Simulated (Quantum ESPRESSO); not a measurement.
# Magnetic state of KMnAs from several starts

Aim: find out which collinear order of KMnAs costs least.

Main program and level: Quantum ESPRESSO 7.5; PBEsol; plane waves with GBRV 1.5 PBEsol potentials, no spin-orbit coupling.

## 1. Set-up

Symmetry: P4/nmm, No. 129, tetragonal system. The conventional cell has a = 4.372 Å, b = 4.372 Å, c = 7.975 Å, α = 90.00°, β = 90.00°, γ = 90.00°. K has 6 As at 3.40 to 4.13 Å and 4 Mn at 3.53 Å and 4 K at 3.94 Å nearest. Nearest to Mn lie 4 As at 2.58 Å and 4 Mn at 3.09 Å and 4 K at 3.53 Å. Nearest to As lie 4 Mn at 2.58 Å and 6 K at 3.40 to 4.13 Å and 4 As at 4.12 Å. Farther neighbours are not listed.

The cell comes from Materials Project 2023-11-01, a database of computed structures, and need not be the stable phase.

## 2. Run 1, typed as ferro ++

The signs are those of the starting moments on the seeded atoms, the atoms that are given a moment.

Contents of pw.in:

```
&CONTROL
  calculation = 'scf'
  prefix = 'pwscf'
  outdir = './tmp'
  pseudo_dir = './pseudo'
  disk_io = 'nowf'
/
&SYSTEM
  ibrav = 0
  nat = 6
  ntyp = 3
  ecutwfc = 40
  ecutrho = 280
  nbnd = 43
  occupations = 'smearing'
  smearing = 'fd'
  degauss = 0.00734986
  nspin = 2
  starting_magnetization(1) = 0
  starting_magnetization(2) = 0.2333
  starting_magnetization(3) = 0
/
&ELECTRONS
  conv_thr = 1.2d-08
  electron_maxstep = 150
  mixing_beta = 0.3
/
ATOMIC_SPECIES
K      39.0983 k_pbesol_v1.4.uspp.F.UPF
Mn     54.9380 mn_pbesol_v1.5.uspp.F.UPF
As     74.9216 as_pbesol_v1.uspp.F.UPF
CELL_PARAMETERS angstrom
   4.3718670000    0.0000000000    0.0000000000
   0.0000000000    4.3718670000    0.0000000000
   0.0000000000    0.0000000000    7.9746310000
ATOMIC_POSITIONS crystal
K       0.5000000000    0.0000000000    0.6528580000
K       0.0000000000    0.5000000000    0.3471420000
Mn      0.5000000000    0.5000000000    0.0000000000
Mn      0.0000000000    0.0000000000    0.0000000000
As      0.5000000000    0.0000000000    0.1707350000
As      0.0000000000    0.5000000000    0.8292650000
K_POINTS automatic
6 6 6 0 0 0
```

The run is started by

```console
$ OMP_NUM_THREADS=1 mpirun -n 4 pw.x -nk 4 -in pw.in > pw.out
```

What it wrote:

```text
Program PWSCF v.7.5 starts

     Message from routine setup:
     using ibrav=0 with symmetry is DISCOURAGED, use correct ibrav instead

     K-points division:     npool     =       4
     Subspace diagonalization in iterative solution of the eigenvalue problem:

     G-vector sticks info
     --------------------
     sticks:   dense  smooth     PW     G-vecs:    dense   smooth      PW
     Sum        1517     869    261                81277    35145    5693

     Using Slab Decomposition

     bravais-lattice index     =            0
     lattice parameter (alat)  =       8.2616  a.u.
     unit-cell volume          =    1028.5871 (a.u.)^3
     number of atoms/cell      =            6
     number of atomic types    =            3
     number of electrons       =        58.00
     number of Kohn-Sham states=           43
     kinetic-energy cutoff     =      40.0000  Ry
     charge density cutoff     =     280.0000  Ry
     scf convergence threshold =      1.2E-08
     mixing beta               =       0.3000
     number of iterations used =            8  plain     mixing
     Exchange-correlation= SLA  PW   PSX  PSC
                           (   1   4  10   8   0   0   0)

     celldm(1)=   8.261631  celldm(2)=   0.000000  celldm(3)=   0.000000
     celldm(4)=   0.000000  celldm(5)=   0.000000  celldm(6)=   0.000000

     crystal axes: (cart. coord. in units of alat)
               a(1) = (   1.000000   0.000000   0.000000 )
               a(2) = (   0.000000   1.000000   0.000000 )
               a(3) = (   0.000000   0.000000   1.824079 )

     reciprocal axes: (cart. coord. in units 2 pi/alat)
               b(1) = (  1.000000  0.000000  0.000000 )
               b(2) = (  0.000000  1.000000  0.000000 )
               b(3) = (  0.000000  0.000000  0.548222 )

     PseudoPot. # 1 for K  read from file:
     k_pbesol_v1.4.uspp.F.UPF
     Pseudo is Ultrasoft + core correction, Zval =  9.0
     Generated by new atomic code, or converted to UPF format
     Using radial grid of  841 points,  6 beta functions with:
                l(1) =   0
                l(2) =   0
                l(3) =   1
                l(4) =   1
                l(5) =   2
                l(6) =   2
     Q(r) pseudized with  6 coefficients,  rinner =    1.500   1.500   1.500
                                                       1.500   1.500

     PseudoPot. # 2 for Mn read from file:
     mn_pbesol_v1.5.uspp.F.UPF
     Pseudo is Ultrasoft + core correction, Zval = 15.0
     Generated by new atomic code, or converted to UPF format
     Using radial grid of  859 points,  6 beta functions with:
                l(1) =   0
                l(2) =   0
                l(3) =   1
                l(4) =   1
                l(5) =   2
                l(6) =   2
     Q(r) pseudized with  8 coefficients,  rinner =    0.950   0.950   0.950
                                                       0.950   0.950

     PseudoPot. # 3 for As read from file:
     as_pbesol_v1.uspp.F.UPF
     Pseudo is Ultrasoft + core correction, Zval =  5.0
     Generated by new atomic code, or converted to UPF format
     Using radial grid of  875 points,  6 beta functions with:
                l(1) =   0
                l(2) =   0
                l(3) =   1
                l(4) =   1
                l(5) =   2
                l(6) =   2
     Q(r) pseudized with  8 coefficients,  rinner =    1.300   1.300   1.300
                                                       1.300   1.300

     atomic species   valence    mass     pseudopotential
     K                 9.00    39.09830     K ( 1.00)
     Mn               15.00    54.93800     Mn( 1.00)
     As                5.00    74.92160     As( 1.00)

     Starting magnetic structure
     atomic species   magnetization
     K               0.000
     Mn              0.233
     As              0.000

     16 Sym. Ops., with inversion, found ( 8 have fractional translation)

   Cartesian axes

     site n.     atom                  positions (alat units)
         1        K      tau(   1) = (   0.5000000   0.0000000   1.1908646  )
         2        K      tau(   2) = (   0.0000000   0.5000000   0.6332144  )
         3        Mn     tau(   3) = (   0.5000000   0.5000000   0.0000000  )
         4        Mn     tau(   4) = (   0.0000000   0.0000000   0.0000000  )
         5        As     tau(   5) = (   0.5000000   0.0000000   0.3114341  )
         6        As     tau(   6) = (   0.0000000   0.5000000   1.5126449  )

     number of k points=    40  Fermi-Dirac smearing, width (Ry)=  0.0073
                       cart. coord. in units 2pi/alat
        k(    1) = (   0.0000000   0.0000000   0.0000000), wk =   0.0046296
        k(    2) = (   0.0000000   0.0000000   0.0913703), wk =   0.0092593
        k(    3) = (   0.0000000   0.0000000   0.1827406), wk =   0.0092593
        k(    4) = (   0.0000000   0.0000000  -0.2741109), wk =   0.0046296
        k(    5) = (   0.0000000   0.1666667   0.0000000), wk =   0.0185185
        [... 35 further k-points ...]

     Dense  grid:    81277 G-vectors     FFT dimensions: (  48,  48,  81)

     Smooth grid:    35145 G-vectors     FFT dimensions: (  36,  36,  64)

     Check: negative core charge=   -0.000018
     Generating pointlists ...
     new r_m :   0.3205 (alat units)  2.6475 (a.u.) for type    1
     new r_m :   0.2430 (alat units)  2.0075 (a.u.) for type    2
     new r_m :   0.2430 (alat units)  2.0075 (a.u.) for type    3

     Initial potential from superposition of free atoms

     starting charge      55.9920, renormalised to      58.0000
     Starting wfcs are   50 randomized atomic wfcs

     Self-consistent Calculation

     iteration #  1     ecut=    40.00 Ry     beta= 0.30
     Davidson diagonalization with overlap
     ethr =  1.00E-02,  avg # of iterations =  6.4

     total energy              =    -611.96620233 Ry
     estimated scf accuracy    <      11.14002000 Ry

     total magnetization       =     4.82 Bohr mag/cell
     absolute magnetization    =     4.98 Bohr mag/cell

     iteration #  2     ecut=    40.00 Ry     beta= 0.30
     Davidson diagonalization with overlap
     ethr =  1.00E-02,  avg # of iterations =  3.5

     total energy              =    -613.36590153 Ry
     estimated scf accuracy    <      35.21814590 Ry

     total magnetization       =     0.80 Bohr mag/cell
     absolute magnetization    =     0.81 Bohr mag/cell

     iteration #  3     ecut=    40.00 Ry     beta= 0.30
     Davidson diagonalization with overlap
     ethr =  1.00E-02,  avg # of iterations =  2.0

     total energy              =    -616.01643131 Ry
     estimated scf accuracy    <       0.43902689 Ry

     total magnetization       =     6.31 Bohr mag/cell
     absolute magnetization    =     6.58 Bohr mag/cell

     [... further iterations left out ...]

     iteration # 12     ecut=    40.00 Ry     beta= 0.30
     Davidson diagonalization with overlap
     ethr =  8.62E-09,  avg # of iterations =  7.0

     negative rho (up, down):  0.000E+00 3.260E-04

     total energy              =    -616.04337376 Ry
     estimated scf accuracy    <       0.00000410 Ry

     total magnetization       =     8.18 Bohr mag/cell
     absolute magnetization    =     8.48 Bohr mag/cell

     iteration # 13     ecut=    40.00 Ry     beta= 0.30
     Davidson diagonalization with overlap
     ethr =  7.06E-09,  avg # of iterations =  2.7

     negative rho (up, down):  0.000E+00 3.273E-04

     total energy              =    -616.04337520 Ry
     estimated scf accuracy    <       0.00000046 Ry

     total magnetization       =     8.17 Bohr mag/cell
     absolute magnetization    =     8.48 Bohr mag/cell

     iteration # 14     ecut=    40.00 Ry     beta= 0.30
     Davidson diagonalization with overlap
     ethr =  7.86E-10,  avg # of iterations =  6.2

     negative rho (up, down):  0.000E+00 3.275E-04

     total energy              =    -616.04337552 Ry
     estimated scf accuracy    <       0.00000006 Ry

     total magnetization       =     8.17 Bohr mag/cell
     absolute magnetization    =     8.48 Bohr mag/cell

     iteration # 15     ecut=    40.00 Ry     beta= 0.30
     Davidson diagonalization with overlap
     ethr =  1.08E-10,  avg # of iterations =  5.3

     negative rho (up, down):  0.000E+00 3.277E-04

     Magnetic moment per site  (integrated on atomic sphere of radius R)
     atom   1 (R=0.320)  charge=  8.0681  magn=  0.0407
     atom   2 (R=0.320)  charge=  8.0681  magn=  0.0407
     atom   3 (R=0.243)  charge= 13.2725  magn=  3.6458
     atom   4 (R=0.243)  charge= 13.2725  magn=  3.6458
     atom   5 (R=0.243)  charge=  3.0036  magn= -0.0480
     atom   6 (R=0.243)  charge=  3.0036  magn= -0.0480

     End of self-consistent calculation

     [... lines left out ...]
     the Fermi energy is     7.1457 ev

!    total energy              =    -616.04337557 Ry
     estimated scf accuracy    <       0.00000001 Ry
     smearing contrib. (-TS)   =      -0.00974806 Ry
     internal energy E=F+TS    =    -616.03362751 Ry

     The total energy is F=E-TS. E is the sum of the following terms:
     one-electron contribution =    -469.33646756 Ry
     hartree contribution      =     249.60617182 Ry
     xc contribution           =    -133.25107410 Ry
     ewald contribution        =    -263.05225768 Ry

     total magnetization       =     8.17 Bohr mag/cell
     absolute magnetization    =     8.48 Bohr mag/cell

     convergence has been achieved in  15 iterations

=------------------------------------------------------------------------------=
   JOB DONE.
=------------------------------------------------------------------------------=
```

Run time: 1.8 min. Hardware: 4 MPI ranks of Arm Neoverse V2, shared host; peak memory 0.85 GiB.

Spin moment in the atom's sphere by atom:

```tsv
atom	spin moment in the atom's sphere (μB)
K1	0.04
K2	0.04
Mn3	3.65
Mn4	3.65
As5	-0.05
As6	-0.05
```

Read from the output:

```
smearing term TS       : 0.1326 eV
magnetization          : 8.175 μB
absolute magnetization : 8.48 μB
final state            : ferromagnetic
```

Spin density in the ac plane at fractional y = 0.000, with atoms of K and Mn and As within 0.2 Å of it.

Values in e/Å³, 24 rows by 14 columns, each cell a mean:
```
4.9 2.4 0.6 0.1 0.0 0.0 0.0 0.0 0.0 0.0 0.1 0.3 1.1 3.6
1.6 0.8 0.3 0.1 0.0 0.0 0.0 0.0 0.0 0.0 0.0 0.2 0.5 1.2
0.3 0.2 0.1 0.0 0.0 0.0 0.0 0.0 0.0 0.0 0.0 0.1 0.2 0.3
0.1 0.1 0.0 0.0 0.0 0.0 0.0 0.0 0.0 0.0 0.0 0.0 0.1 0.1
0.0 0.0 0.0 0.0 0.0 0.0 0.0 0.0 0.0 0.0 0.0 0.0 0.0 0.0
0.0 0.0 0.0 0.0 0.0 0.0 0.0 0.0 0.0 0.0 0.0 0.0 0.0 0.0
0.0 0.0 0.0 0.0 0.0 0.0 0.0 0.0 0.0 0.0 0.0 0.0 0.0 0.0
0.0 0.0 0.0 0.0 0.0 0.0 0.0 0.0 0.0 0.0 0.0 0.0 0.0 0.0
0.0 0.0 0.0 0.0 0.0 0.0 0.0 0.0 0.0 0.0 0.0 0.0 0.0 0.0
0.0 0.0 0.0 0.0 0.0 0.0 0.0 0.0 0.0 0.0 0.0 0.0 0.0 0.0
0.0 0.0 0.0 0.0 0.0 0.0 0.0 0.0 0.0 0.0 0.0 0.0 0.0 0.0
0.0 0.0 0.0 0.0 0.0 0.0 0.0 0.0 0.0 0.0 0.0 0.0 0.0 0.0
0.0 0.0 0.0 0.0 0.0 0.0 0.0 0.0 0.0 0.0 0.0 0.0 0.0 0.0
0.0 0.0 0.0 0.0 0.0 0.0 0.0 0.0 0.0 0.0 0.0 0.0 0.0 0.0
0.0 0.0 0.0 0.0 0.0 0.0 0.0 0.0 0.0 0.0 0.0 0.0 0.0 0.0
0.0 0.0 0.0 0.0 0.0 0.0 0.0 0.0 0.0 0.0 0.0 0.0 0.0 0.0
0.0 0.0 0.0 0.0 0.0 0.0 0.0 0.0 0.0 0.0 0.0 0.0 0.0 0.0
0.0 0.0 0.0 0.0 0.0 0.0 0.0 0.0 0.0 0.0 0.0 0.0 0.0 0.0
0.0 0.0 0.0 0.0 0.0 0.0 0.0 0.0 0.0 0.0 0.0 0.0 0.0 0.0
0.0 0.0 0.0 0.0 0.0 0.0 0.0 0.0 0.0 0.0 0.0 0.0 0.0 0.0
0.1 0.1 0.0 0.0 0.0 0.0 0.0 0.0 0.0 0.0 0.0 0.0 0.1 0.1
0.5 0.3 0.1 0.0 0.0 0.0 0.0 0.0 0.0 0.0 0.0 0.1 0.2 0.4
2.6 1.3 0.3 0.1 0.0 0.0 0.0 0.0 0.0 0.0 0.0 0.1 0.6 1.8
5.5 3.1 0.7 0.1 0.0 0.0 0.0 0.0 0.0 0.0 0.1 0.3 1.4 4.4
```
Columns run along a (4.4 Å), rows up along c (8.0 Å). Atoms in or near the plane, at fractional coordinates: K at (0.50, 0.65), Mn at (0.00, 0.00), As at (0.50, 0.17).

Valence density in the ac plane at fractional y = 0.000, with atoms of K and Mn and As within 0.2 Å of it. It is the smooth field of the valence electrons, not physical close to the nuclei.

Ten steps, logarithmic in the rise over the least value, from '_' (0 e/Å³) to '@' (16 e/Å³), each cell a mean:
```
@@@@++::..............--##@@
##**--....__________..::==##
--::....______________..::--
....____________________....
____________......__________
________..::------..________
________::==****++--..______
______..--********++::______
______..==****++**++::______
______..--++******==::______
________..--======::..______
__________....::....________
____________________________
____________________________
____________________________
__________..........________
________..::::::::....______
______..::::------::....____
____....::--::..::--::..____
__....::--::--++::--::......
......::--::::==::--::::....
==--::::::--::::----::::--==
%%##==::::::::::::::::--++%%
@@@@++::............::--##@@
```
Columns run along a (4.4 Å), rows up along c (8.0 Å). Atoms in or near the plane, at fractional coordinates: K at (0.50, 0.65), Mn at (0.00, 0.00), As at (0.50, 0.17).

[end of part 1 of 3]

[Logs and program files are shortened in this print: banners, set-up blocks, solver, clock and traceback lines can be left out without a mark of their own.]

[Logs are printed without paths, hosts, clocks, repeated set-up lines and the standing remarks that a program may print on its own settings, such as how far it seeks lower states.]

[Hosts, paths, dates, database ids (printed as entryN), source tags and the programs' standing remarks are cut or masked in the printed files.]

[Where a cell is said to come from a database of computed structures, the database is the Materials Project.]
